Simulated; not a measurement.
System: FeI2, space group P-3m1.

```cif
data_structure
_symmetry_space_group_name_H-M 'P 1'
_symmetry_Int_Tables_number 1
_cell_length_a 4.0400
_cell_length_b 4.0400
_cell_length_c 6.7500
_cell_angle_alpha 90.000
_cell_angle_beta 90.000
_cell_angle_gamma 120.000
_cell_volume 95.41
loop_
_atom_site_label
_atom_site_type_symbol
_atom_site_fract_x
_atom_site_fract_y
_atom_site_fract_z
_atom_site_occupancy
Fe1 Fe 0.00000 0.00000 0.00000 1
I2 I 0.33333 0.66667 0.25000 1
I3 I 0.66667 0.33333 0.75000 1
```

Level of theory: PBEsol; plane-wave spin-polarised DFT, collinear, default PAW files, self-consistent single point. Settings: cutoff 420 eV, 6×6×4 k-mesh, Fermi-Dirac occupations, smearing width 0.1 eV, search for lower states off, initial order ferro +, supercell matrix ([1, 0, 0], [0, 1, 0], [0, 0, 1]), starting moments 4 0 0 μB. The run is spin-polarised. Functional: PBEsol. The cell is a database entry; whether it is the phase that this substance takes at low temperature was not checked, so the results belong to this structure alone. The program's own search for lower states was off in the run that this rests on. This state has no gap, for one spin at least.

The database entry behind the starting cell has ideal inner coordinates that were not refined, so it need not match the best structure at ambient conditions.

**Question.** What does the calculation give for the site moment?

The site moments add up to 3.78 μB, near the cell's 4.00 μB; the rest lies between the atoms. Symmetry leaves 2 kinds of site among the 3 atoms, and equivalent atoms carry values of equal size. Of the site moment by atom, the largest in size is 3.47 μB, on Fe1.

Site moment by atom:

| atom | site moment (μB) |
| --- | --- |
| Fe1 | 3.47 |
| I2 | 0.16 |
| I3 | 0.16 |

Cost of the run (SCF, PBEsol, spin-polarised, FeI2, 3 atoms, k-mesh 6×6×4, cutoff 420 eV): 3.2 s of wall time on 4 threads of Arm Neoverse V2, shared host.

[Logs and program files are shortened in this print: banners, set-up blocks, solver, clock and traceback lines can be left out without a mark of their own.]

[Logs are printed without paths, hosts, clocks, repeated set-up lines and the standing remarks that a program may print on its own settings, such as how far it seeks lower states.]

[Hosts, paths, dates, database ids (printed as entryN), source tags and the programs' standing remarks are cut or masked in the printed files.]

[Where a cell is said to come from a database of computed structures, the database is the Materials Project.]
